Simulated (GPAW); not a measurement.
**Ga2S3 (Cc): changed settings of a GW run in GPAW**

Aim: change inputs of a GW run on Ga2S3 (Cc) and see what moves.

Program: GPAW 26.7.0. Level of theory: LDA and many-body steps on it, plane waves. Results are calculated unless marked as measured.

## Step 1: Starting point

The structure is monoclinic, space group Cc (No. 9). The conventional cell has a = 11.107 Å, b = 6.395 Å, c = 7.021 Å, α = 90.00°, β = 121.17°, γ = 90.00°. Ga has 4 S at 2.19 to 2.33 Å nearest. Ga has 4 S at 2.20 to 2.32 Å nearest. Nearest to S lie 2 Ga at 2.19 to 2.20 Å. Nearest to S lie 3 Ga at 2.31 to 2.32 Å. S has 3 Ga at 2.31 to 2.33 Å nearest. Farther neighbours and most contacts between anions are not listed.

Structure file:

```cif
data_structure
_symmetry_space_group_name_H-M 'P 1'
_symmetry_Int_Tables_number 1
_cell_length_a 6.4082
_cell_length_b 6.4082
_cell_length_c 7.0210
_cell_angle_alpha 116.650
_cell_angle_beta 116.650
_cell_angle_gamma 59.863
_cell_volume 213.35
loop_
_atom_site_label
_atom_site_type_symbol
_atom_site_fract_x
_atom_site_fract_y
_atom_site_fract_z
_atom_site_occupancy
Ga1 Ga 0.63979 0.44447 0.12512 1
Ga2 Ga 0.44447 0.63979 0.62512 1
Ga3 Ga 0.26820 0.13232 0.11559 1
Ga4 Ga 0.13232 0.26820 0.61559 1
S5 S 0.90890 0.08110 0.98380 1
S6 S 0.08110 0.90890 0.48380 1
S7 S 0.43030 0.24530 0.49990 1
S8 S 0.24530 0.43030 0.99990 1
S9 S 0.59010 0.75810 0.00840 1
S10 S 0.75810 0.59010 0.50840 1
```

The cell and positions come from the Crystallography Open Database and are kept as given unless a step says otherwise.

## Step 2: Base

This step: GPAW 26.7.0; G0W0 on LDA, plane waves, PAW.

Now the one-shot GW correction: screening in the RPA, then the self-energy of the levels asked for.

run.py

```python
import json
import numpy as np
from gpaw.mpi import world
from gpaw.response.g0w0 import G0W0

gw = G0W0('full.gpw',
    filename='gw',
    kpts=[0],
    bands=(22, 26),
    ecut=65,
    nbands=253,
    integrate_gamma='WS',
    ppa=True)
gw.calculate()
res = {mode: {k: v for k, v in r.items() if k != 'sigma_eskwn'}
       for mode, r in gw.all_results.items()}

if world.rank == 0:
    with open('result.json', 'w') as f:
        json.dump(res, f, default=lambda x: x.tolist())
```

Started as:

```
mpirun -n 8 gpaw python run.py
```

Numbers of over 12 decimals in the logs are rounded to 6 here.

Log:

```text
Using integrator: PointIntegrator
FrequencyGridDescriptor(from 0.000+0.000j to 0.000+27.211j eV, 2 points)
Nonperiodic BCs:  [False False False]
Using integrator: PointIntegrator
FrequencyGridDescriptor(from 0.000+0.000j to 0.000+27.211j eV, 2 points)
Nonperiodic BCs:  [False False False]
  ___  _ _ _
 |   || | | |
 | | || | | |
 |__ ||_____|
 |___|

BZ k-points: Symmetries present (total): 1

  [... matrices ...]
32 k-points: 4 x 4 x 2 Monkhorst-Pack grid + [1/8,1/8,1/4]
20 k-points in the irreducible part of the Brillouin zone
       k-points in crystal coordinates                weights
   0:     0.00000000    0.00000000    0.00000000          1/32
   1:     0.00000000    0.00000000    0.50000000          1/32
   2:     0.00000000    0.25000000    0.00000000          2/32
   3:     0.00000000    0.25000000    0.50000000          2/32
   4:     0.00000000    0.50000000    0.00000000          1/32
   5:     0.00000000    0.50000000    0.50000000          1/32
   6:     0.25000000   -0.25000000    0.00000000          2/32
   7:     0.25000000   -0.25000000    0.50000000          2/32
   8:     0.25000000    0.00000000    0.00000000          2/32
   9:     0.25000000    0.00000000    0.50000000          2/32
          ...
  19:     0.50000000    0.50000000    0.50000000          1/32

Distributing spins, k-points and bands (1 x 1 x 4) over 8 processes
Number of blocks: 1

Quasi particle states:
k-points (IBZ indices): [0]
Band range: (22, 26)
  [... matrices ...]
Computational parameters:
Plane wave cut-off: 65 eV
Number of bands: 253
Coulomb cutoff: None
Broadening: 0.1 eV

fxc modes: GW
Kernel: RPA
Using Godby-Needs plasmon-pole approximation:
  Fitting energy: i*E0, E0 = 1.000 Hartree
Summing all q:

Calculating screened Coulomb potential
No Coulomb truncation
FrequencyGridDescriptor(from 0.000+0.000j to 0.000+27.211j eV, 2 points)
Removing empty qpoint cache files...

Calculating chi0 body with:
    Ground state adapter containing:
    Number of spins: 1
    Number of kpoints: 32
    Number of irreducible kpoints: 20
    Number of completely occupied states: 24
    Number of partially occupied states: 24
    Occupied states memory: 13.125 M / cpu

    Linear response parametrization:
    q_c: [0.0, 0.0, 0.0]
    Number of frequency points: 2
    Planewave cutoff: 65.0
    Number of bands: 253
    Number of planewaves: 265
    Broadening (eta): 1e-06
    comm.size: 8
    kncomm.size: 8
    blockcomm.size: 1

    Memory estimate of potentially large arrays:
        chi0_wGG: 2.143097 M / cpu
Integrating chi0 body.

Symmetries of q_c:
    Direct symmetries (Uq -> q): 1
    Indirect symmetries (TUq -> q): 1
In total 2 allowed symmetries.

  [... matrices ...]
20 groups of equivalent kpoints. 37.5% reduction.

Integral kind: response function
Integrating chi0 head and wings.

Symmetries of q_c:
    Direct symmetries (Uq -> q): 1
    Indirect symmetries (TUq -> q): 1
In total 2 allowed symmetries.

  [... matrices ...]
20 groups of equivalent kpoints. 37.5% reduction.

Integral kind: response function wings

Calculating chi0 body with:
    Ground state adapter containing:
    Number of spins: 1
    Number of kpoints: 32
    Number of irreducible kpoints: 20
    Number of completely occupied states: 24
    Number of partially occupied states: 24
    Occupied states memory: 13.125 M / cpu

    Linear response parametrization:
[... the further q-points ...]

Results:
f:      Occupation numbers
eps:     KS-eigenvalues [eV]
vxc:     KS vxc [eV]
exx:     Exact exchange [eV]
sigma:   Self-energies [eV]
dsigma:  Self-energy derivatives
Z:       Renormalization factors
qp:      QP-energies [eV]

k-point 0 (0): (0.000, 0.000, 0.000)                GW
band       f     eps     vxc     exx   sigma  dsigma       Z      qp
                                                                   GW
  22   1.000   3.353 -15.852 -18.437   2.195  -0.284   0.779   3.049
  23   1.000   3.888 -15.569 -18.304   2.308  -0.287   0.777   3.557
  24   0.000   5.583 -15.075 -10.464  -3.100  -0.244   0.804   6.798
  25   0.000   6.113 -14.390  -9.709  -3.176  -0.245   0.803   7.321
```

The job ended after 4.8 min (8 MPI ranks of Arm Neoverse V1, shared host; peak memory 3.9 GiB).

Numbers from this step:

- G0W0 gap on the points computed: 3.241 eV
- least direct G0W0 gap on the computed points: 3.241 eV
- Z at the valence top: 0.7767
- Z at the conduction bottom: 0.8036
- starting gap on the mesh: 1.695 eV
- k of the valence top: 0, 0, 0
- k of the conduction bottom: 0, 0, 0

The gap on the mesh goes from 1.69 eV to 3.24 eV, a correction of +1.55 eV.

## Step 3: Low response cutoff

run.py: that of step 2 with these lines changed.

```diff
@@ -9,3 +9,3 @@
     bands=(22, 26),
-    ecut=65,
+    ecut=10,
     nbands=253,
```

Started as:

```
mpirun -n 8 gpaw python run.py
```

Log:

```text
Using integrator: PointIntegrator
FrequencyGridDescriptor(from 0.000+0.000j to 0.000+27.211j eV, 2 points)
Nonperiodic BCs:  [False False False]
Using integrator: PointIntegrator
FrequencyGridDescriptor(from 0.000+0.000j to 0.000+27.211j eV, 2 points)
Nonperiodic BCs:  [False False False]
  ___  _ _ _
 |   || | | |
 | | || | | |
 |__ ||_____|
 |___|

BZ k-points: Symmetries present (total): 1

  [... matrices ...]
32 k-points: 4 x 4 x 2 Monkhorst-Pack grid + [1/8,1/8,1/4]
20 k-points in the irreducible part of the Brillouin zone
       k-points in crystal coordinates                weights
   0:     0.00000000    0.00000000    0.00000000          1/32
   1:     0.00000000    0.00000000    0.50000000          1/32
   2:     0.00000000    0.25000000    0.00000000          2/32
[...]
9:     0.25000000    0.00000000    0.50000000          2/32
          ...
  19:     0.50000000    0.50000000    0.50000000          1/32

Distributing spins, k-points and bands (1 x 1 x 4) over 8 processes
Number of blocks: 1

Quasi particle states:
k-points (IBZ indices): [0]
Band range: (22, 26)
  [... matrices ...]
Computational parameters:
Plane wave cut-off: 10 eV
Number of bands: 253
Coulomb cutoff: None
Broadening: 0.1 eV

fxc modes: GW
Kernel: RPA
Using Godby-Needs plasmon-pole approximation:
  Fitting energy: i*E0, E0 = 1.000 Hartree
Summing all q:

Calculating screened Coulomb potential
No Coulomb truncation
FrequencyGridDescriptor(from 0.000+0.000j to 0.000+27.211j eV, 2 points)
Removing empty qpoint cache files...

Calculating chi0 body with:
    Ground state adapter containing:
    Number of spins: 1
    Number of kpoints: 32
    Number of irreducible kpoints: 20
    Number of completely occupied states: 24
    Number of partially occupied states: 24
    Occupied states memory: 13.125 M / cpu

    Linear response parametrization:
    q_c: [0.0, 0.0, 0.0]
    Number of frequency points: 2
    Planewave cutoff: 10.0
    Number of bands: 253
    Number of planewaves: 15
    Broadening (eta): 1e-06
    comm.size: 8
    kncomm.size: 8
    blockcomm.size: 1

    Memory estimate of potentially large arrays:
        chi0_wGG: 0.00686646 M / cpu
Integrating chi0 body.

Symmetries of q_c:
    Direct symmetries (Uq -> q): 1
    Indirect symmetries (TUq -> q): 1
In total 2 allowed symmetries.

  [... matrices ...]
20 groups of equivalent kpoints. 37.5% reduction.

Integral kind: response function
Integrating chi0 head and wings.

Symmetries of q_c:
    Direct symmetries (Uq -> q): 1
    Indirect symmetries (TUq -> q): 1
In total 2 allowed symmetries.

  [... matrices ...]
20 groups of equivalent kpoints. 37.5% reduction.

Integral kind: response function wings

Calculating chi0 body with:
    Ground state adapter containing:
    Number of spins: 1
    Number of kpoints: 32
    Number of irreducible kpoints: 20
    Number of completely occupied states: 24
    Number of partially occupied states: 24
    Occupied states memory: 13.125 M / cpu

    Linear response parametrization:
[... the further q-points ...]

Results:
f:      Occupation numbers
eps:     KS-eigenvalues [eV]
vxc:     KS vxc [eV]
exx:     Exact exchange [eV]
sigma:   Self-energies [eV]
dsigma:  Self-energy derivatives
Z:       Renormalization factors
qp:      QP-energies [eV]

k-point 0 (0): (0.000, 0.000, 0.000)                GW
band       f     eps     vxc     exx   sigma  dsigma       Z      qp
                                                                   GW
  22   1.000   3.353 -15.852 -18.437   2.573  -0.217   0.822   3.343
  23   1.000   3.888 -15.569 -18.304   2.674  -0.220   0.820   3.838
  24   0.000   5.583 -15.075 -10.464  -2.712  -0.201   0.832   7.164
  25   0.000   6.113 -14.390  -9.709  -2.773  -0.203   0.831   7.698
```

Wall time 3.3 min (8 MPI ranks); peak memory 3.4 GiB; 26 min of CPU time.

This step gave:

```
G0W0 gap on the points computed              : 3.326 eV
least direct G0W0 gap on the computed points : 3.326 eV
Z at the valence top                         : 0.8200
Z at the conduction bottom                   : 0.8324
starting gap on the mesh                     : 1.695 eV
k of the valence top                         : 0, 0, 0
k of the conduction bottom                   : 0, 0, 0
```

## Step 4: Fewer bands

run.py: that of step 3 with these lines changed.

```diff
@@ -9,4 +9,4 @@
     bands=(22, 26),
-    ecut=10,
-    nbands=253,
+    ecut=65,
+    nbands=28,
     integrate_gamma='WS',
```

Started as:

```
mpirun -n 8 gpaw python run.py
```

Log:

```text
Using integrator: PointIntegrator
FrequencyGridDescriptor(from 0.000+0.000j to 0.000+27.211j eV, 2 points)
Nonperiodic BCs:  [False False False]
Using integrator: PointIntegrator
FrequencyGridDescriptor(from 0.000+0.000j to 0.000+27.211j eV, 2 points)
Nonperiodic BCs:  [False False False]
  ___  _ _ _
 |   || | | |
 | | || | | |
 |__ ||_____|
 |___|

BZ k-points: Symmetries present (total): 1

  [... matrices ...]
32 k-points: 4 x 4 x 2 Monkhorst-Pack grid + [1/8,1/8,1/4]
20 k-points in the irreducible part of the Brillouin zone
       k-points in crystal coordinates                weights
   0:     0.00000000    0.00000000    0.00000000          1/32
   1:     0.00000000    0.00000000    0.50000000          1/32
   2:     0.00000000    0.25000000    0.00000000          2/32
[...]
9:     0.25000000    0.00000000    0.50000000          2/32
          ...
  19:     0.50000000    0.50000000    0.50000000          1/32

Distributing spins, k-points and bands (1 x 1 x 4) over 8 processes
Number of blocks: 1

Quasi particle states:
k-points (IBZ indices): [0]
Band range: (22, 26)
  [... matrices ...]
Computational parameters:
Plane wave cut-off: 65 eV
Number of bands: 28
Coulomb cutoff: None
Broadening: 0.1 eV

fxc modes: GW
Kernel: RPA
Using Godby-Needs plasmon-pole approximation:
  Fitting energy: i*E0, E0 = 1.000 Hartree
Summing all q:

Calculating screened Coulomb potential
No Coulomb truncation
FrequencyGridDescriptor(from 0.000+0.000j to 0.000+27.211j eV, 2 points)
Removing empty qpoint cache files...

Calculating chi0 body with:
    Ground state adapter containing:
    Number of spins: 1
    Number of kpoints: 32
    Number of irreducible kpoints: 20
    Number of completely occupied states: 24
    Number of partially occupied states: 24
    Occupied states memory: 13.125 M / cpu

    Linear response parametrization:
    q_c: [0.0, 0.0, 0.0]
    Number of frequency points: 2
    Planewave cutoff: 65.0
    Number of bands: 28
    Number of planewaves: 265
    Broadening (eta): 1e-06
    comm.size: 8
    kncomm.size: 8
    blockcomm.size: 1

    Memory estimate of potentially large arrays:
        chi0_wGG: 2.143097 M / cpu
Integrating chi0 body.

Symmetries of q_c:
    Direct symmetries (Uq -> q): 1
    Indirect symmetries (TUq -> q): 1
In total 2 allowed symmetries.

  [... matrices ...]
20 groups of equivalent kpoints. 37.5% reduction.

Integral kind: response function
Integrating chi0 head and wings.

Symmetries of q_c:
    Direct symmetries (Uq -> q): 1
    Indirect symmetries (TUq -> q): 1
In total 2 allowed symmetries.

  [... matrices ...]
20 groups of equivalent kpoints. 37.5% reduction.

Integral kind: response function wings

Calculating chi0 body with:
    Ground state adapter containing:
    Number of spins: 1
    Number of kpoints: 32
    Number of irreducible kpoints: 20
    Number of completely occupied states: 24
    Number of partially occupied states: 24
    Occupied states memory: 13.125 M / cpu

    Linear response parametrization:
[... the further q-points ...]

Results:
f:      Occupation numbers
eps:     KS-eigenvalues [eV]
vxc:     KS vxc [eV]
exx:     Exact exchange [eV]
sigma:   Self-energies [eV]
dsigma:  Self-energy derivatives
Z:       Renormalization factors
qp:      QP-energies [eV]

k-point 0 (0): (0.000, 0.000, 0.000)                GW
band       f     eps     vxc     exx   sigma  dsigma       Z      qp
                                                                   GW
  22   1.000   3.353 -15.852 -18.437   2.647  -0.276   0.784   3.402
  23   1.000   3.888 -15.569 -18.304   2.708  -0.279   0.782   3.867
  24   0.000   5.583 -15.075 -10.464  -0.941  -0.197   0.835   8.649
  25   0.000   6.113 -14.390  -9.709  -1.064  -0.199   0.834   9.130
```

The job ended after 26 s (8 MPI ranks; peak memory 2.8 GiB).

This step gave:

```yaml
g0w0_gap_on_the_points_computed: 4.781 eV
least_direct_g0w0_gap_on_the_computed_points: 4.781 eV
z_at_the_valence_top: 0.7816
z_at_the_conduction_bottom: 0.8352
starting_gap_on_the_mesh: 1.695 eV
k_of_the_valence_top: 0, 0, 0
k_of_the_conduction_bottom: 0, 0, 0
```

## Step 5: Fit frequency of the plasmon pole

run.py: that of step 4 with these lines changed.

```diff
@@ -10,5 +10,6 @@
     ecut=65,
-    nbands=28,
+    nbands=253,
     integrate_gamma='WS',
-    ppa=True)
+    ppa=True,
+    E0=10.0)
 gw.calculate()
```

Started as:

```
mpirun -n 8 gpaw python run.py
```

Log:

```text
Using integrator: PointIntegrator
FrequencyGridDescriptor(from 0.000+0.000j to 0.000+10.000j eV, 2 points)
Nonperiodic BCs:  [False False False]
Using integrator: PointIntegrator
FrequencyGridDescriptor(from 0.000+0.000j to 0.000+10.000j eV, 2 points)
Nonperiodic BCs:  [False False False]
  ___  _ _ _
 |   || | | |
 | | || | | |
 |__ ||_____|
 |___|

BZ k-points: Symmetries present (total): 1

  [... matrices ...]
32 k-points: 4 x 4 x 2 Monkhorst-Pack grid + [1/8,1/8,1/4]
20 k-points in the irreducible part of the Brillouin zone
[...]
Results:
f:      Occupation numbers
eps:     KS-eigenvalues [eV]
vxc:     KS vxc [eV]
exx:     Exact exchange [eV]
sigma:   Self-energies [eV]
dsigma:  Self-energy derivatives
Z:       Renormalization factors
qp:      QP-energies [eV]

k-point 0 (0): (0.000, 0.000, 0.000)                GW
band       f     eps     vxc     exx   sigma  dsigma       Z      qp
                                                                   GW
  22   1.000   3.353 -15.852 -18.437   2.263  -0.310   0.764   3.107
  23   1.000   3.888 -15.569 -18.304   2.373  -0.314   0.761   3.613
  24   0.000   5.583 -15.075 -10.464  -3.023  -0.265   0.790   6.839
  25   0.000   6.113 -14.390  -9.709  -3.086  -0.266   0.790   7.372
```

Wall time 3.8 min (8 MPI ranks); peak memory 3.9 GiB.

Numbers from this step:

```yaml
g0w0_gap_on_the_points_computed: 3.226 eV
least_direct_g0w0_gap_on_the_computed_points: 3.226 eV
starting_gap_on_the_mesh: 1.695 eV
k_of_the_valence_top: 0, 0, 0
k_of_the_conduction_bottom: 0, 0, 0
```

Against G0W0 in GPAW (4×4×2 mesh, 253 bands, screening to 65 eV, Godby-Needs plasmon pole), the gap moves by −0.015 eV.

(Continued in part 2 of 2.)

[Paths, hosts, dates, memory and timing lines, banners, echoed tables and standing remarks are left out of the program output.]

[Logs are printed without paths, hosts, clocks, repeated set-up lines and the standing remarks that a program may print on its own settings, such as how far it seeks lower states.]

[Runs of the session that timed out or met a known fault of the program may be left out.]

[Hosts, paths, dates, database ids (printed as entryN), source tags and the programs' standing remarks are cut or masked in the printed files.]
